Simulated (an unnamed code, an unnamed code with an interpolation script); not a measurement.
# G0W0 band structure of KSnSb (P6_3mc), part 2 of 3

Wanted: quasiparticle gap and band widths of KSnSb (P6_3mc) over the whole zone.

unnamed code; LDA, Wannier functions and G0W0, plane waves, PAW. Known limits of the many-body steps: not at the basis limit; no spin-orbit coupling; coarse k mesh.

So far. Step 2 (LDA bands): The gap is indirect, with the least direct gap 0.09 eV higher. Step 3 (Wannier functions (Sb:5p Sn:5p) on 12×12×4): Near the gap the model misses directly solved bands by 1.5 meV r.m.s. and by 12 meV at most in the window tested. This tests the starting bands, not the corrections carried with them.

## (4) G0W0 at every point of the mesh: 6×6×2 mesh, 724 empty bands, screening to 130 eV, PAW set soft_1 files

G0W0 replaces the xc potential by the self-energy, built once from these orbitals. Only a window of levels is corrected, while the sums run over the empty bands that the input names.

This step: G0W0 on LDA, plane waves, PAW; PAW set soft_1.

input.yaml reads:

```yaml
crystal:
  lattice:
    - [4.35, 0.0, 0.0]
    - [-2.175, 3.7672105065, 0.0]
    - [0.0, 0.0, 13.141]
  atoms:
    - { symbol: K, position: [0.3333333333, 0.6666666667, 0.7018] }
    - { symbol: K, position: [0.6666666667, 0.3333333333, 0.2018] }
    - { symbol: Sn, position: [0.0, 0.0, 0.0] }
    - { symbol: Sn, position: [0.0, 0.0, 0.5] }
    - { symbol: Sb, position: [0.3333333333, 0.6666666667, 0.3923] }
    - { symbol: Sb, position: [0.6666666667, 0.3333333333, 0.8923] }
kpoints:
  mp_grid: { grid: [6, 6, 2] }
hamiltonian:
  xc: lda
  pseudopotentials: { kind: paw, paw: { folder: soft_1 }, xc_functional: pbe }
scf:
  occupations: { method: fixed }
gw:
  n_empty_bands: 724
  ecut_chi: 130.0
  qp_bands: [v6, c4]
  screening: { model: contour_deformation }
```

Launch:

```
dft run input.yaml --threads 2 --pin off --max-ram 92160MiB --backend cuda --events-out ev --progress --plain --runs-dir out --devices 1 --max-vram 13GiB
```

Numbers of over 12 decimals in the logs are rounded to 6 here.

Output:

```text
GPUs: using 1 of 1 available (devices: 1).
[...]
GPU FFT provider: cuFFT
GPU libraries: cuBLAS 13.8.2, cuFFT 12.4.0, cuSOLVER 12.3.4
Crystal: 6 atoms, lattice volume = 215.346 Å³
Basis set: ecut = 420 eV, 4225 PW (Γ)
Bands: 46, of which v1, the nominal top of the filled ones, is band 38 counted from 1 (37 counted from 0)
Symmetry: 12 space group operations
[...]
k-points: 14 of 72
[...]
GPU buffer pool allocated for 81000 grid points (all kernels)
[...]
SCF iter   1: F=—  HF=-27427.335321 eV  |F-HF|=—  |Δ(HF+E_count)|=         —  Δρ=2.99e-2  dr2=5.14e0  ethr=3.10e-3  ⟨swp⟩=4.9  Hψ=2072  notcnv=0  defer=71
[...]
SCF iter   9: F=-27425.521994 eV  HF=-27425.521994 eV  |F-HF|=6.23e-9  |Δ(HF+E_count)|=   3.01e-8  Δρ=2.94e-6  dr2=3.07e-8  ethr=1.32e-10  ⟨swp⟩=12.5  Hψ=3140  notcnv=0
SCF 1 converged in 9 iterations: F = -27425.521994 eV  dr2 = 3.07e-8
[...]
G₀W₀ screening: q 1/14
[... further progress lines ...]
SCF converged after 9 iterations
Free energy (F): -27425.521994 eV
[...]
Internal energy: -27425.521994 eV  (E = F + TS)
E sigma→0 (E₀):  -27425.521994 eV
Fermi energy:    6.408027 eV
[...]
--- Band table (eV; the first three rows and the last of 14) ---
  k-point 0: bands = [... 34 lower, 5.8699, 5.9419, 5.9419, 6.4080, 6.7656, 7.3872, 8.7645, 8.7645, ... 4 higher]
  k-point 1: bands = [... 34 lower, 5.9049, 5.9049, 5.9049, 5.9049, 7.2635, 7.2635, 8.8944, 8.8944, ... 4 higher]
  k-point 2: bands = [... 34 lower, 5.0722, 5.4227, 5.4706, 6.2955, 7.5133, 7.9100, 8.5871, 9.0833, ... 4 higher]
  k-point 13: bands = [... 34 lower, 4.3048, 4.3048, 4.7468, 4.7468, 7.5220, 7.5220, 9.0038, 9.0038, ... 4 higher]
--- G₀W₀: contour deformation, 8 samples at zero and on the imaginary axis and 2 off it, 72 q-points, 724 empty bands' worth ---
  eigenvalues of the whole cell's RPA ε∞ on this k-mesh (on a slab, of 1 + 4πα/V) = 18.0994, 18.0994, 27.5035; static W/v taken at q = 0 is 0.047904
  bands read: the sum over 762 bands ends inside a degenerate multiplet in 2 slots, whose members it reads at an even weight; the widest, k=0: bands 762 to 763 (counted from 1) at 1/2 each
  `?` marks the rows in doubt; gw_qp.tsv's column doubts and the gw_qp event give each row's grounds
    ik  band        ε_KS         Σx   Σc(E_QP)       V_xc       Z   E_QP_lin       E_QP  E_QP is
     0    33      4.7695   -11.0884     1.1173    -9.7125  0.6513     4.5220     4.5109  root
     0    34      5.8699   -14.2370     0.5060   -13.5043  0.7171     5.6357     5.6431  root
     0    35      5.8699   -14.2370     0.5060   -13.5043  0.7171     5.6357     5.6431  root
     0    36      5.9419   -14.3870     0.4915   -13.6622  0.7186     5.7005     5.7086  root
     0    37      5.9419   -14.3870     0.4915   -13.6622  0.7186     5.7005     5.7086  root
     0    38      6.4080   -12.6230    -0.4032   -12.9473  0.7249     6.3286     6.3291  root
     0    39      6.7656    -9.0898    -2.7602   -11.9575  0.7309     6.8740     6.8731  root
     0    40      7.3872    -9.3192    -3.7065   -13.3172  0.7278     7.6975     7.6787  root
     0    41      8.7645    -7.7174    -3.9951   -11.9875  0.7106     9.0543     9.0395  root
     0    42      8.7645    -7.7174    -3.9951   -11.9875  0.7106     9.0543     9.0395  root
     1    33      5.3767   -11.4430     0.5165   -10.7119  0.7057     5.1617     5.1621  root
     1    34      5.3767   -11.4430     0.5165   -10.7119  0.7057     5.1617     5.1621  root
     1    35      5.9049   -14.3067     0.4983   -13.5787  0.7177     5.6675     5.6752  root
     1    36      5.9049   -14.3067     0.4983   -13.5787  0.7177     5.6675     5.6752  root
[...]
2    42      9.0833    -7.7901    -4.2754   -12.3668  0.7022     9.4065     9.3846  root ?
[...]
13    38      4.7468   -12.9438     1.1386   -11.5131  0.6920     4.4382     4.4547  root
    13    39      7.5220    -5.9445    -3.4928    -9.5984  0.7263     7.6859     7.6829  root
    13    40      7.5220    -5.9445    -3.4928    -9.5984  0.7263     7.6859     7.6829  root
    13    41      9.0038    -5.7970    -4.1316   -10.1889  0.7107     9.2748     9.2641  root
    13    42      9.0038    -5.7970    -4.1316   -10.1889  0.7107     9.2748     9.2641  root
```

Wall time 2.3 min (1 × NVIDIA H100 80GB HBM3 (shared by 6 runs) with 2 threads of AMD EPYC 7R13 (Zen 3), shared host); peak memory 2.4 GiB; 3.3 min of CPU time.

This step gave:

- bands summed: 762
- RPA ε∞ on this mesh (eigenvalues): 18.10, 18.10, 27.50
- plane waves in the screening matrix: 715
- q-points in the mesh: 72
- G0W0 gap on the mesh: 0.5441 eV
- k of the valence top: 0, 0, 0
- k of the conduction bottom: 0, 0, 0
- starting gap on the mesh: 0.3576 eV
- Z at the valence top: 0.7249
- Z at the conduction bottom: 0.7309
- least direct G0W0 gap on the computed points: 0.5441 eV

The gap on the mesh goes from 0.36 eV to 0.54 eV, a correction of +0.19 eV. Between the two edge states, bare exchange in place of the xc potential would open the gap by 2.54 eV, and correlation takes back 2.36 eV. The start differs from the 0.27 eV found before because this mesh misses an edge.

## (5) Interpolating the corrections

A script adds the corrections, carried to the Wannier functions and back, to the LDA levels, along the path and on a 13×13×4 mesh.

```
G0W0 gap over the zone     : 0.464 eV
conduction bottom at       : Γ
starting gap over the zone : 0.269 eV
least direct G0W0 gap      : 0.5440 eV
G0W0 gap on the mesh       : 0.5441 eV
valence width, start       : 3.611 eV
valence width, G0W0        : 3.800 eV
gap by a rigid shift       : 0.4555 eV
```

Levels solved directly plus the interpolated quasiparticle correction. Limits: finite bands, cutoff and mesh; no spin-orbit coupling. The quasiparticle bands at the labelled points (eV, zero at the valence-band top of each set):

```
    point  band 35  band 36  band 37  band 38  band 39  band 40
        Γ    -0.77    -0.70    -0.70    -0.08     0.46     1.27
  halfway    -1.59    -1.56    -1.40    -0.74     0.88     1.51
        M    -2.14    -2.10    -1.80    -1.79     0.95     1.26
  halfway    -2.63    -2.54    -1.81    -1.77     1.61     1.63
        K    -2.40    -2.40    -2.02    -1.89     1.37     1.37
  halfway    -2.32    -2.30    -1.31    -0.79     1.54     2.14
        Γ    -0.77    -0.70    -0.70    -0.08     0.46     1.27
  halfway    -0.76    -0.71    -0.71    -0.59     0.82     1.24
        A    -0.73    -0.73    -0.73    -0.73     1.11     1.11
  halfway    -1.57    -1.57    -1.02    -1.02     1.11     1.11
        L    -2.12    -2.12    -1.81    -1.81     1.15     1.15
  halfway    -2.57    -2.57    -1.80    -1.80     1.65     1.65
        H    -2.40    -2.40    -1.95    -1.95     1.27     1.27
  halfway    -2.31    -2.31    -1.01    -1.01     1.72     1.72
        A    -0.73    -0.73    -0.73    -0.73     1.11     1.11
jump to L    -2.12    -2.12    -1.81    -1.81     1.15     1.15
  halfway    -2.14    -2.11    -1.80    -1.80     1.01     1.24
        M    -2.14    -2.10    -1.80    -1.79     0.95     1.26
jump to H    -2.40    -2.40    -1.95    -1.95     1.27     1.27
  halfway    -2.40    -2.40    -2.00    -1.91     1.32     1.32
        K    -2.40    -2.40    -2.02    -1.89     1.37     1.37
```

The same for LDA:

```
point  band 35  band 36  band 37  band 38  band 39  band 40
    Γ    -0.63    -0.55    -0.55    -0.09     0.27     0.89
    M    -1.96    -1.91    -1.60    -1.60     0.70     0.96
    K    -2.20    -2.20    -1.80    -1.69     1.11     1.11
    Γ    -0.63    -0.55    -0.55    -0.09     0.27     0.89
    A    -0.59    -0.59    -0.59    -0.59     0.77     0.77
    L    -1.93    -1.93    -1.61    -1.61     0.88     0.88
    H    -2.19    -2.19    -1.75    -1.75     1.03     1.03
    A    -0.59    -0.59    -0.59    -0.59     0.77     0.77
    L    -1.93    -1.93    -1.61    -1.61     0.88     0.88
    M    -1.96    -1.91    -1.60    -1.60     0.70     0.96
    H    -2.19    -2.19    -1.75    -1.75     1.03     1.03
    K    -2.20    -2.20    -1.80    -1.69     1.11     1.11
```

The first set of quasiparticle bands as a text plot (rows in eV):

```
    2.0 |                  ++++
    1.8 | ++       +      +  +++              +     ++++++
    1.5 |+  +++     ++ ++++++   +    ++        +   +
    1.3 | +++  +++++  +        + ++ +  +    ++  +++       + +++++
    1.0 |        ++                +    ++++               ++++
    0.8 |+   +  +               + +
    0.5 |     ++                 +
    0.3 |
    0.0 |*                      *
   -0.2 | **                   * *
   -0.5 |   *                **
   -0.7 |*   *              *   *****                     **
   -1.0 |**   *            *   **   *****             *****
   -1.2 |* *   *           **   *  *  *              *     *
   -1.4 | * *****         *  **    **  * **         *   * *
   -1.7 | ** ** ****** ***   ***  *  *  *  *****   *        ***
   -1.9 |**    **    ****    * ***       **     ***    * *     **
   -2.2 |  *     **         * *       *    ***        *     ***
   -2.4 |  *       ******   * *               * ***     *      **
   -2.7 |   *       ** ***** *         *       *   * *
   -2.9 |   **           * ***                      *  *
   -3.2 |    *******      ***           * *****     ***     ***
   -3.4 |     ***   *    *               *     *   *
   -3.7 |            ****                       ***            **
         Γ       M    K          Γ A        L    H        A|LM|HK
```

Minima of the lowest conduction band, from levels solved directly at the displaced points, plus the interpolated correction; masses are left empty at degenerate points, on flat bands and where the interpolated correction rules the curvature; G0W0 masses are rough. Conduction valleys, by row:

```
point  k (reciprocal lattice)  valleys in the zone  G0W0 level above the valence top (eV)  LDA level above the valence top (eV)  G0W0 principal masses (m_e)  LDA principal masses (m_e)
    Γ       0.000 0.000 0.000                    1                                  0.464                                 0.269            0.076 0.105 0.105           0.082 0.092 0.092
    -      0.339 -0.001 0.000                    6                                  0.592                                 0.319            0.153 0.294 0.482           0.145 0.296 0.443
    H      0.333 0.333 -0.500                    2                                  1.273                                 1.026                            -                           -
```

Second differences of levels solved directly at the displaced points, plus the interpolated correction, at the quasiparticle band edges; no spin-orbit coupling; left empty where the band is flat or the interpolated correction rules the curvature. Effective masses, by row:

```
 carrier               point  Cartesian direction  band  LDA mass (m_e)  G0W0 mass (m_e)
    hole  0.018 0.036 -0.000                  001    38           0.087            0.077
    hole  0.018 0.036 -0.000                  111    38            0.18            0.138
electron                   Γ                  100    39           0.093            0.106
electron                   Γ                  010    39           0.093            0.106
electron                   Γ                  001    39           0.075            0.071
electron                   Γ                  110    39           0.093            0.106
electron                   Γ                  111    39           0.086            0.091
```

Wannier model on a dense mesh, Gaussian width 0.15 eV. Limits: finite bands, cutoff and mesh; no spin-orbit coupling. Density of states against energy, zero at the valence-band top of each set; read off at these points; values in states/eV/cell:

```
energy (eV)    G0W0     LDA
      -5.00       0       0
      -4.70       0       0
      -4.50       0       0
      -4.20  7.8e-5       0
      -4.00  0.0371  1.2e-4
      -3.70    1.07   0.262
      -3.50    2.75    1.16
      -3.20    6.73    4.60
      -3.00    3.15    6.54
      -2.70    4.21    2.66
      -2.60    4.53    3.27
      -2.40    3.04    4.45
      -2.20    3.41    3.26
      -1.90    4.02    3.20
      -1.70    5.24    3.88
      -1.50    5.47    5.56
      -1.40    5.11    5.77
      -1.20    4.14    4.99
      -0.90    2.26    3.44
      -0.70    1.21    2.11
      -0.40   0.517   0.942
      -0.20   0.159   0.383
       0.00  0.0798   0.145
       0.10  0.0310  0.0660
       0.40  0.0210   0.389
       0.60   0.246    1.00
       0.90    1.17    2.42
       1.10    2.08    4.29
       1.40    4.42    5.47
       1.60    6.22    3.04
       1.90    2.91    2.86
       2.10    2.14    5.64
       2.40    5.12    4.38
```

Corrections by starting level (eV, on the run's own energy scale, so only their differences matter):

```
start  correction
-3.52       −0.28
-3.01       −0.27
-2.84       −0.28
-2.11       −0.29
-1.87       −0.27
-1.60       −0.27
-1.28       −0.29
-0.98       −0.24
-0.54       −0.23
-0.11       −0.26
 0.36       +0.11
 0.97       +0.19
 1.27       +0.23
 1.51       +0.20
 2.18       +0.24
 2.38       +0.26
 2.73       +0.25
```

## (6) LDA+SOC bands, for comparison

Spin-orbit coupling can split or shift the edges; a non-collinear run measures by how much.

This step: DFT, LDA with spin-orbit coupling, plane waves, PAW; PAW set soft_1.

input.yaml reads:

```yaml
crystal:
  lattice:
    - [4.35, 0.0, 0.0]
    - [-2.175, 3.7672105065, 0.0]
    - [0.0, 0.0, 13.141]
  atoms:
    - { symbol: K, position: [0.3333333333, 0.6666666667, 0.7018] }
    - { symbol: K, position: [0.6666666667, 0.3333333333, 0.2018] }
    - { symbol: Sn, position: [0.0, 0.0, 0.0] }
    - { symbol: Sn, position: [0.0, 0.0, 0.5] }
    - { symbol: Sb, position: [0.3333333333, 0.6666666667, 0.3923] }
    - { symbol: Sb, position: [0.6666666667, 0.3333333333, 0.8923] }
kpoints:
  mp_grid: { grid: [6, 6, 2] }
  band_path:
    path:
      - [[0.0, 0.0, 0.0], [0.5, 0.0, 0.0], [0.33333333, 0.33333333, 0.0], [0.0, 0.0, 0.0], [0.0, 0.0, 0.5], [0.5, 0.0, 0.5], [0.33333333, 0.33333333, 0.5], [0.0, 0.0, 0.5]]
      - [[0.5, 0.0, 0.5], [0.5, 0.0, 0.0]]
      - [[0.33333333, 0.33333333, 0.5], [0.33333333, 0.33333333, 0.0]]
    npoints: 10
hamiltonian:
  xc: lda
  pseudopotentials: { kind: paw_fr, paw: { folder: soft_1 }, xc_functional: pbe }
scf:
  occupations: { method: fermi_dirac, width: 0.02 }
  n_extra_bands: 12
magnetization:
  noncollinear: true
  spin_orbit: true
output:
  eigenvalues: true
  forces: true
  stress: true
```

Output:

```text
[...]
GPUs: using 1 of 1 available (devices: 1).
[...]
non-collinear run that drives no moment, with spin-orbit: no starting moment large enough to seed its density (crystal.atoms[].spin), no starting occupations that ask for one, no magnetisation constraint and no magnetic field, so the semilocal B_xc is pinned to zero
[...]
GPU FFT provider: cuFFT
GPU libraries: cuBLAS 13.8.2, cuFFT 12.4.0, cuSOLVER 12.3.4
Crystal: 6 atoms, lattice volume = 215.346 Å³
Basis set: ecut = 420 eV, 4225 PW (Γ)
Bands: 88, of which v1, the nominal top of the filled ones, is band 76 counted from 1 (75 counted from 0)
Symmetry: 12 space group operations + 12 with time reversal
[...]
k-points: 14 of 72
Projection manifold: j_resolved (fully-relativistic pseudo-atomic orbitals)
[...]
GPU buffer pool allocated for 81000 grid points (all kernels)
[...]
SCF iter   1: F=—  HF=-27436.113226 eV  |F-HF|=—  |Δ(HF+E_count)|=         —  Δρ=2.98e-2  dr2=5.23e0  dr2_m=0.00e0 (ungated)  ethr=3.10e-3  |M|=0.00e0 ∫|m|=0.00e0 μB  |m|>n=0.0e0 m-floor=0.0e0 τ_xc=0.0e0  β_m=0.30  ⟨swp⟩=9.0  Hψ=6176  notcnv=0
[...]
spin=Noncollinear: Resta preconditioning applied to the charge; magnetization (m_x, m_y, m_z) channels mix plain (no charge-response kernel on spin).
[...]
Absolute magnetization: 0.0000 μB (∫|m|)
  site 0: m = (+0.0000, +0.0000, +0.0000) μB, |m| = 0.0000 μB  (R = 1.46 Å)
  site 1: m = (+0.0000, +0.0000, +0.0000) μB, |m| = 0.0000 μB  (R = 1.46 Å)
  site 2: m = (+0.0000, +0.0000, +0.0000) μB, |m| = 0.0000 μB  (R = 1.19 Å)
  site 3: m = (+0.0000, +0.0000, +0.0000) μB, |m| = 0.0000 μB  (R = 1.19 Å)
  site 4: m = (+0.0000, +0.0000, +0.0000) μB, |m| = 0.0000 μB  (R = 1.19 Å)
  site 5: m = (+0.0000, +0.0000, +0.0000) μB, |m| = 0.0000 μB  (R = 1.19 Å)
Free energy (F): -27434.320060 eV
[...]
Internal energy: -27434.320053 eV  (E = F + TS)
E sigma→0 (E₀):  -27434.320057 eV
Entropy (-TS):   -0.000007 eV (-0.001 meV/atom)
Fermi energy:    6.623943 eV
[...]
--- Forces (eV/Å), atoms counted from 1 ---
  atom   1  K      0.00000000    -0.00000000     0.02206698
  atom   2  K      0.00000000     0.00000000     0.02206698
  atom   3  Sn     0.00000000    -0.00000000     0.01103802
  atom   4  Sn     0.00000000     0.00000000     0.01103802
  atom   5  Sb     0.00000000    -0.00000000    -0.03319932
  atom   6  Sb     0.00000000     0.00000000    -0.03319932
  max |Σ_I F_I| component: 1.89e-4 eV/Å
--- Stress (GPa, compression-positive) ---
       -0.807297       0.000000       0.000000
       -0.000000      -0.807297      -0.000000
        0.000000      -0.000000      -1.465082
  P = ⅓ Tr σ = -1.0266 GPa (-10.266 kbar)
--- Band table (eV; the first three rows and the last of 14) ---
  k-point 0: bands = [... 72 lower, 6.1886, 6.1886, 6.4779, 6.4779, 6.7925, 6.7925, 7.3621, 7.3621, ... 8 higher]
  k-point 1: bands = [... 72 lower, 6.1482, 6.1482, 6.1482, 6.1482, 7.2495, 7.2495, 7.2495, 7.2495, ... 8 higher]
  k-point 2: bands = [... 72 lower, 5.4727, 5.4798, 6.2945, 6.3596, 7.4740, 7.5180, 7.8835, 7.9084, ... 8 higher]
  k-point 13: bands = [... 72 lower, 4.6670, 4.6670, 4.8114, 4.8114, 7.5143, 7.5143, 7.5227, 7.5227, ... 8 higher]
[key lines of the parts left out:]
SCF converged after 9 iterations
Magnetization: |M| = 0.0000 μB,  M = (+0.0000, +0.0000, +0.0000) μB
```

Elapsed: 16 s, on 1 × NVIDIA H100 80GB HBM3 (shared by 6 runs) with 2 threads; peak memory 2.2 GiB; 16 s of CPU time.

This step gave:

```yaml
pressure: -1.027 GPa
filled_bands: 76
gap: 0.1677 eV
valence_top_at: k = (0.050, 0.000, 0.000)
conduction_bottom_at: Γ
least_direct_gap: 0.3147 eV
```

The gap stands −0.10 eV against LDA.

[end of part 2 of 3]

[Paths, hosts, dates, memory and timing lines, banners, echoed tables and standing remarks are left out of the program output.]

[Logs are printed without paths, hosts, clocks, repeated set-up lines and the standing remarks that a program may print on its own settings, such as how far it seeks lower states.]

[Runs of the session that timed out or met a known fault of the program may be left out.]

[Hosts, paths, dates, database ids (printed as entryN), source tags and the programs' standing remarks are cut or masked in the printed files.]
